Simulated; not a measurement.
Wanted: a high index at 1550 nm with the onset over 1.2 eV, as computed with an electronic-structure code, LDA, independent particles, without spin-orbit coupling.

Question: Which candidate fits best?
A. KMgF3 (Pm-3m)
B. CdSe (P6_3mc)
C. SrCl2 (Fm-3m)
D. KF (Fm-3m)
E. KBr (Fm-3m)

Answer: C. SrCl2: onset 5.22 eV, n(1550 nm) = 1.84, ε∞ 3.36; KBr: onset 4.03 eV, n(1550 nm) = 1.72, ε∞ 2.95; KF: onset 5.81 eV, n(1550 nm) = 1.47, ε∞ 2.17; KMgF3: onset 7.31 eV, n(1550 nm) = 1.50, ε∞ 2.23; CdSe: onset 0.53 eV, n(1550 nm) = 3.02, ε∞ 9.01/8.96. Onset means α over 10⁴ cm⁻¹ along the first axis, or the direct gap if that lies higher, at a semilocal gap, which is as a rule too small; an indirect gap lets a real crystal absorb weakly lower down.

Wall times in the study that this comes from, which may hold more runs than are used here (cutoff 420 eV), on shared hosts:

| run | level | formula | atoms | k-mesh | dense mesh | hardware | wall time |
| --- | --- | --- | --- | --- | --- | --- | --- |
| SCF and bands | PBE | KBr | 2 | 6×6×6 | – | 4 threads of Arm Neoverse N1 | 1.4 s |
| SCF and optical response | LDA | KBr | 2 | 6×6×6 | 8×8×8 | 4 threads of Arm Neoverse N1 | 9.6 s |
| SCF and bands | PBE | SrCl2 | 3 | 6×6×6 | – | 4 threads of Intel Xeon Platinum 8559C (Emerald Rapids) | 1.8 s |
| SCF and optical response | LDA | SrCl2 | 3 | 6×6×6 | 6×6×6 | 4 threads of Intel Xeon Platinum 8559C (Emerald Rapids) | 3.6 s |
| SCF and bands | PBE | KF | 2 | 7×7×7 | – | 2 threads of Intel Xeon Platinum 8488C (Sapphire Rapids) | 1.5 s |
| SCF and optical response | LDA | KF | 2 | 7×7×7 | 10×10×10 | 2 threads of Intel Xeon Platinum 8488C (Sapphire Rapids) | 7.7 s |
| SCF and bands | PBE | KMgF3 | 5 | 6×6×6 | – | 4 threads of Intel Xeon Platinum 8375C at 2.90GHz (Ice Lake) | 2.2 s |
| SCF and optical response | LDA | KMgF3 | 5 | 6×6×6 | 6×6×6 | 4 threads of Intel Xeon Platinum 8375C at 2.90GHz (Ice Lake) | 6.3 s |
| SCF and bands | PBE | CdSe | 4 | 6×6×3 | – | 4 threads of Arm Neoverse V1 | 5.6 s |
| SCF and optical response | LDA | CdSe | 4 | 6×6×3 | 9×9×4 | 4 threads of Arm Neoverse V1 | 2 min |
